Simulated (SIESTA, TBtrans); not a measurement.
# Green-function transport: point contact of two Ag(111) tips, apexes (Ag and Ag) 2.78 Å apart as built, 3 x 3 cell, first of a series, part 4 of 4

The experiment to be met: in break junctions of the monovalent metals, Ag among them, the last plateau before tunnelling lies close to 1 G0 and is taken as a one-atom contact (Quantum properties of atomic-sized conductors (review, 2002), arXiv cond-mat/0208239). Aim: the trend of the conductance over a series that starts from point contact of two Ag(111) tips, apexes (Ag and Ag) 2.78 Å apart as built, 3 x 3 cell. The current runs along the third cell vector; the first and last atoms are layers of the leads.

SIESTA 5.4.2 and TBtrans 5.4.2; PBE, numerical atomic orbitals (SZP), PseudoDojo norm-conserving files converted to PSML; Green functions with half-infinite leads (the session's first sound run).

So far, transmission at the Fermi level: step 4 (transmission at zero bias, case apex distance 2.78 Å) 0.952; step 6 (another cell, case apex distance 2.93 Å) 0.934; step 8 (another cell, case apex distance 3.33 Å) 0.819; step 10 (another cell, case apex distance 3.83 Å) 0.570; step 12 (another cell, case apex distance 4.43 Å) 0.271.

### Step 13. Self-consistent junction, 0 V, case apex distance 5.13 Å

This step: PBE, numerical atomic orbitals (SZP), PseudoDojo norm-conserving files converted to PSML; periodic run of the junction (SIESTA 5.4.2).

Changed here: apex distance 5.13 Å.

Contents of DEV.fdf:

```
SystemLabel DEV
NumberOfAtoms 71
NumberOfSpecies 1
%block ChemicalSpeciesLabel
  1 47 Ag
%endblock ChemicalSpeciesLabel
LatticeConstant 1.0 Ang
%block LatticeVectors
  8.803479 0.000000 0.000000
  4.401740 7.624037 0.000000
  0.000000 0.000000 28.850436
%endblock LatticeVectors
AtomicCoordinatesFormat Ang
%block AtomicCoordinatesAndAtomicSpecies
  0.000000 0.000000 1.198002 1
  1.467247 2.541346 1.198002 1
  2.934493 5.082691 1.198002 1
  2.934493 0.000000 1.198002 1
  4.401740 2.541346 1.198002 1
  5.868986 5.082691 1.198002 1
  5.868986 0.000000 1.198002 1
  7.336233 2.541346 1.198002 1
  8.803479 5.082691 1.198002 1
  1.467247 0.847115 3.594005 1
  2.934493 3.388461 3.594005 1
  4.401740 5.929806 3.594005 1
  4.401740 0.847115 3.594005 1
  5.868986 3.388461 3.594005 1
  7.336233 5.929806 3.594005 1
  7.336233 0.847115 3.594005 1
  8.803479 3.388461 3.594005 1
  10.270726 5.929806 3.594005 1
  2.934493 1.694230 5.990009 1
  4.401740 4.235576 5.990009 1
  5.868986 6.776922 5.990009 1
  5.868986 1.694230 5.990009 1
  7.336233 4.235576 5.990009 1
  8.803479 6.776922 5.990009 1
  8.803479 1.694230 5.990009 1
  10.270726 4.235576 5.990009 1
  11.737973 6.776922 5.990009 1
  4.401740 2.541346 8.386013 1
  7.336233 2.541346 8.386013 1
  5.868986 5.082691 8.386013 1
  5.868986 3.388461 10.662216 1
  5.868986 3.388461 15.792216 1
  4.401740 2.541346 18.068420 1
  7.336233 2.541346 18.068420 1
  5.868986 5.082691 18.068420 1
  2.934493 1.694230 20.464423 1
  4.401740 4.235576 20.464423 1
  5.868986 6.776922 20.464423 1
  5.868986 1.694230 20.464423 1
  7.336233 4.235576 20.464423 1
  8.803479 6.776922 20.464423 1
  8.803479 1.694230 20.464423 1
  10.270726 4.235576 20.464423 1
  11.737973 6.776922 20.464423 1
  0.000000 0.000000 22.860427 1
  1.467247 2.541346 22.860427 1
  2.934493 5.082691 22.860427 1
  2.934493 0.000000 22.860427 1
  4.401740 2.541346 22.860427 1
  5.868986 5.082691 22.860427 1
  5.868986 0.000000 22.860427 1
  7.336233 2.541346 22.860427 1
  8.803479 5.082691 22.860427 1
  1.467247 0.847115 25.256430 1
  2.934493 3.388461 25.256430 1
  4.401740 5.929806 25.256430 1
  4.401740 0.847115 25.256430 1
  5.868986 3.388461 25.256430 1
  7.336233 5.929806 25.256430 1
  7.336233 0.847115 25.256430 1
  8.803479 3.388461 25.256430 1
  10.270726 5.929806 25.256430 1
  2.934493 1.694230 27.652434 1
  4.401740 4.235576 27.652434 1
  5.868986 6.776922 27.652434 1
  5.868986 1.694230 27.652434 1
  7.336233 4.235576 27.652434 1
  8.803479 6.776922 27.652434 1
  8.803479 1.694230 27.652434 1
  10.270726 4.235576 27.652434 1
  11.737973 6.776922 27.652434 1
%endblock AtomicCoordinatesAndAtomicSpecies
XC.Functional GGA
XC.Authors PBE
PAO.BasisSize SZP
PAO.EnergyShift 0.01 Ry
PAO.SplitNorm 0.15
Mesh.Cutoff 300 Ry
ElectronicTemperature 300 K
Spin non-polarized
MaxSCFIterations 200
SCF.MustConverge true
SCF.DM.Tolerance 0.0001
SCF.H.Tolerance 0.001 eV
SCF.Mixer.Method Pulay
SCF.Mixer.Weight 0.05
SCF.Mixer.History 10
WriteMullikenPop 1
%block kgrid.MonkhorstPack
  4 0 0 0.0
  0 4 0 0.0
  0 0 2 0.0
%endblock kgrid.MonkhorstPack
%block TS.Elecs
  Left
  Right
%endblock TS.Elecs
%block TS.Elec.Left
  HS ELEC.TSHS
  DM-init bulk
  chemical-potential Left
  semi-inf-direction -A3
  electrode-position 1
  bulk true
  Eta 0.0001 eV
  Out-of-core false
  tbt.Out-of-core false
%endblock TS.Elec.Left
%block TS.Elec.Right
  HS ELEC.TSHS
  DM-init bulk
  chemical-potential Right
  semi-inf-direction +A3
  electrode-position end -1
  bulk true
  Eta 0.0001 eV
  Out-of-core false
  tbt.Out-of-core false
%endblock TS.Elec.Right
%block TS.ChemPots
  Left
  Right
%endblock TS.ChemPots
%block TS.ChemPot.Left
  mu V/2
  contour.eq
    begin
      C-Left
      T-Left
    end
%endblock TS.ChemPot.Left
%block TS.Contour.C-Left
  part circle
  from -110.0 eV + V/2 to -10 kT + V/2
  points 40
  method g-legendre
%endblock TS.Contour.C-Left
%block TS.Contour.T-Left
  part tail
  from prev to inf
  points 10
  method g-fermi
%endblock TS.Contour.T-Left
%block TS.ChemPot.Right
  mu -V/2
  contour.eq
    begin
      C-Right
      T-Right
    end
%endblock TS.ChemPot.Right
%block TS.Contour.C-Right
  part circle
  from -110.0 eV - V/2 to -10 kT - V/2
  points 40
  method g-legendre
%endblock TS.Contour.C-Right
%block TS.Contour.T-Right
  part tail
  from prev to inf
  points 10
  method g-fermi
%endblock TS.Contour.T-Right
TS.Elecs.Neglect.Principal true
TS.Contours.Eq.Pole 2.5 eV
%block TS.Contours.nEq
  neq
%endblock TS.Contours.nEq
%block TS.Contour.nEq.neq
  part line
  from -|V|/2 - 5 kT to |V|/2 + 5 kT
  delta 0.02 eV
  method mid-rule
%endblock TS.Contour.nEq.neq
SaveElectrostaticPotential true
DM.UseSaveDM true
SolutionMethod diagon
TS.HS.Save true
```

Run with:

```console
OMP_NUM_THREADS=1 mpirun -n 8 siesta DEV.fdf > s5.scf0.out
```

Output:

```text
[...]
initatomlists: Number of atoms, orbitals, and projectors:     71   923  1278
siesta: k-grid: Number of k-points = 23
Attempting to read DM from file... Failed...
InitMesh: MESH = 80 x 80 x 320 = 2048000
[...]
iscf     Eharris(eV)        E_KS(eV)     FreeEng(eV)     dDmax    Ef(eV) dHmax(eV)
[...]
scf:   18  -299381.734845  -299381.734796  -299381.787961  0.000200 -2.507201  0.002718
   scf:   19  -299381.734805  -299381.734800  -299381.787962  0.000019 -2.507225  0.001904
   scf:   20  -299381.734805  -299381.734803  -299381.787963  0.000012 -2.507341  0.001093
   scf:   21  -299381.734814  -299381.734808  -299381.787964  0.000017 -2.507496  0.000756
[...]
SCF Convergence by DM+H criterion
max |DM_out - DM_in|         :     0.0000168283
max |H_out - H_in|      (eV) :     0.0007559461
SCF cycle converged after 21 iterations
siesta:         Total = -299381.734808
siesta:         Fermi =      -2.507496
dhscf: Vacuum level (max, mean) =    1.046466    0.589190 eV
Job completed
```

It took 6.1 min on 8 MPI ranks of Intel Xeon at 2.70GHz, shared host; peak memory 2.1 GiB.

Counted from each run's Fermi level, the end layer's on-site energies lie 0.16 eV from those of the bulk electrode, which is much: features of T(E) can be displaced by as much. The largest force on an atom between the electrode layers is 1.2 eV/Å, so this geometry lies well off its minimum at this level.

### Step 14. Transmission at zero bias, case apex distance 5.13 Å

This step: PBE, numerical atomic orbitals (SZP), PseudoDojo norm-conserving files converted to PSML; Hamiltonian of the periodic cell between leads' self-energies (TBtrans 5.4.2).

Contents of TBT.fdf:

```
TS.Voltage 0 eV
TBT.HS DEV.TSHS
%block TBT.k
  4 0 0 0.0
  0 4 0 0.0
  0 0 1 0.0
%endblock TBT.k
%block TBT.Contour.line
  from -1.02 eV to 1.02 eV
  delta 0.04 eV
  method mid-rule
%endblock TBT.Contour.line
TBT.T.Bulk true
TBT.DOS.Gf true
TBT.T.Eig 3
TBT.Elecs.Eta 0.0001 eV
%include DEV.fdf
```

Run with:

```console
OMP_NUM_THREADS=1 mpirun -n 8 tbtrans TBT.fdf > s5.tbt0.out
```

Output:

```text
[set-up: chosen lines alone; mixer, timer, moment and ruler lines and repeats of a warning are left out throughout]
                           *  WELCOME TO TBtrans  *
reinit: Reading from file TBT.fdf
reinit: System Label: DEV
tbt: Number of transport k-points = 10
tbt: Electronic temperature (reference)             =  300.0000 K
tbt: No applied bias
tbt:           >> Electrodes <<
tbt: >> Left
tbt:   Chemical shift                               =    0.000000 eV
tbt:   Electronic temperature                       =  300.000000 K
[...]
tbt:   Electronic temperature                       =  300.000000 K
tbt:   Electrode self-energy imaginary Eta          =  0.1000E-03 eV
ts:              >> TBtrans contour <<
 Left principal cell is perfect!
 Right principal cell is perfect!
Region (17): [A]-device
  [ 28 -- 44 ]
  [ 1 -- 27 ]
  [ 28 -- 31 ]
  [ 45 -- 71 ]
  [ 32 -- 44 ]
Region (3): [TRI] device region
tbt: [memory] sum of electrode and sparse: 19.647 MB
tbt: Estimated file size of DEV.TBT.nc: 1.818 MB
[...]
Currents (ensure entire Fermi function window):
Left -> Right, V [V] / I [A]:  0.00000     V /  0.00000     A
Left -> Right, V [V] / P [W]:  0.00000     V /  0.00000     W
```

Run time: 4.4 min. Hardware: 8 MPI ranks; peak memory 0.74 GiB.

One spin. Table of transmission by energy, zero at the Fermi level:

```
energy (eV)  transmission
     -1.000        0.0162
     -0.920        0.0148
     -0.880        0.0158
     -0.800        0.0192
     -0.720        0.0233
     -0.640        0.0280
     -0.600        0.0305
     -0.520        0.0362
     -0.440        0.0430
     -0.360        0.0510
     -0.320        0.0549
     -0.240        0.0657
     -0.200        0.0778
     -0.160        0.0657
     -0.120        0.0673
     -0.040        0.0749
      0.000        0.0790
      0.040        0.0833
      0.120        0.0922
      0.160        0.0967
      0.240         0.106
      0.280         0.108
      0.320        0.0899
      0.360        0.0898
      0.440        0.0950
      0.520         0.100
      0.600         0.105
      0.640         0.107
      0.720         0.112
      0.800         0.117
      0.880         0.122
      0.920         0.125
      1.000         0.129
```

The conductance is 0.0791 G0, 0.083 times that of the case apex distance 2.78 Å. At the Fermi level one eigenchannel carries it, with T = 0.079 (means over the transverse mesh). The thermopower is negative, since T(E) rises through the Fermi level.

### Step 15. The series together

Results by setting:

```
                case  conductance (G₀)  thermopower (μV/K)
apex distance 2.78 Å            0.9519             -0.7065
apex distance 2.93 Å            0.9338             -0.9581
apex distance 3.33 Å            0.8187              -2.369
apex distance 3.83 Å            0.5696              -5.048
apex distance 4.43 Å            0.2715              -8.002
apex distance 5.13 Å           0.07913              -9.510
```

The runs together. Table of transmission by energy, zero at the Fermi level:

```
energy (eV)  apex distance 2.78 Å  apex distance 2.93 Å  apex distance 3.33 Å  apex distance 3.83 Å  apex distance 4.43 Å  apex distance 5.13 Å
     -1.000                 0.623                 0.531                 0.313                 0.143                0.0525                0.0162
     -0.920                 0.637                 0.548                 0.325                 0.148                0.0522                0.0148
     -0.800                 0.748                 0.660                 0.414                 0.196                0.0700                0.0192
     -0.720                 0.811                 0.728                 0.478                 0.235                0.0856                0.0233
     -0.600                 0.880                 0.810                 0.569                 0.298                 0.112                0.0305
     -0.520                 0.914                 0.854                 0.625                 0.342                 0.133                0.0362
     -0.400                 0.953                 0.907                 0.707                 0.415                 0.170                0.0469
     -0.320                 0.965                 0.928                 0.750                 0.462                 0.197                0.0549
     -0.240                 0.970                 0.941                 0.787                 0.511                 0.229                0.0657
     -0.200                 0.960                 0.935                 0.797                 0.537                 0.257                0.0778
     -0.120                 0.940                 0.917                 0.785                 0.522                 0.237                0.0673
      0.000                 0.952                 0.934                 0.819                 0.570                 0.271                0.0790
      0.120                 0.961                 0.946                 0.848                 0.616                 0.308                0.0922
      0.160                 0.961                 0.947                 0.854                 0.629                 0.320                0.0967
      0.200                 0.959                 0.946                 0.859                 0.641                 0.331                 0.101
      0.320                 0.859                 0.844                 0.763                 0.570                 0.296                0.0899
      0.400                 0.922                 0.894                 0.786                 0.581                 0.304                0.0923
      0.480                 0.969                 0.933                 0.811                 0.601                 0.319                0.0976
      0.600                 0.999                 0.952                 0.819                 0.613                 0.336                 0.105
      0.720                 0.978                 0.932                 0.808                 0.619                 0.351                 0.112
      0.800                 0.968                 0.923                 0.805                 0.625                 0.361                 0.117
      0.880                 0.971                 0.925                 0.809                 0.634                 0.372                 0.122
      1.000                  1.08                  1.02                 0.873                 0.666                 0.388                 0.129
```

### Step 16. The series

This step: conductance over a series of junctions (SIESTA post-processed).

The members are gathered to read the trend.

Conductance against apex distance:

```
apex distance (Å)  conductance (G0 = 2e²/h, a cell)
            2.780                             0.952
            2.930                             0.934
            3.330                             0.819
            3.830                             0.570
            4.430                             0.272
            5.130                            0.0791
```

### Step 17. What came out

```json
{
 "conductance, apex distance 2.78 Å": "0.952 G₀",
 "conductance, apex distance 5.13 Å": "0.0791 G₀"
}
```

In words: The conductance goes from 0.952 to 0.0791 G0 as the apex distance goes from 2.78 to 5.13 Å; it stays within 3 % a step up to 2.93 and falls from there. Against the experiment, the case apex distance 2.93 Å gives 0.934 G0, which agrees. A histogram averages over many geometries, of which this is one. The geometry stands as built, unrelaxed; at zero bias the first case bears forces up to 0.98 eV/Å on atoms away from the electrode layers. The lower face lies in the electrode layer itself and is given the bulk Hamiltonian, with no screening layer, which is a rough treatment of that surface. The transverse mesh and the energy step were not refined, so the conductance is not shown to be converged. Of the session's 22 records, 8 are not shown: repeated electrode runs and relaxations, cycles of the same form as earlier ones, some side tests of settings, or summaries that rest on unsound runs.

[Logs are printed without paths, hosts, clocks, repeated set-up lines and the standing remarks that a program may print on its own settings, such as how far it seeks lower states.]

[Hosts, paths, dates, database ids (printed as entryN), source tags and the programs' standing remarks are cut or masked in the printed files.]

[The hand estimate by Mott's formula is printed only where it lies within 25 % of the full integral.]
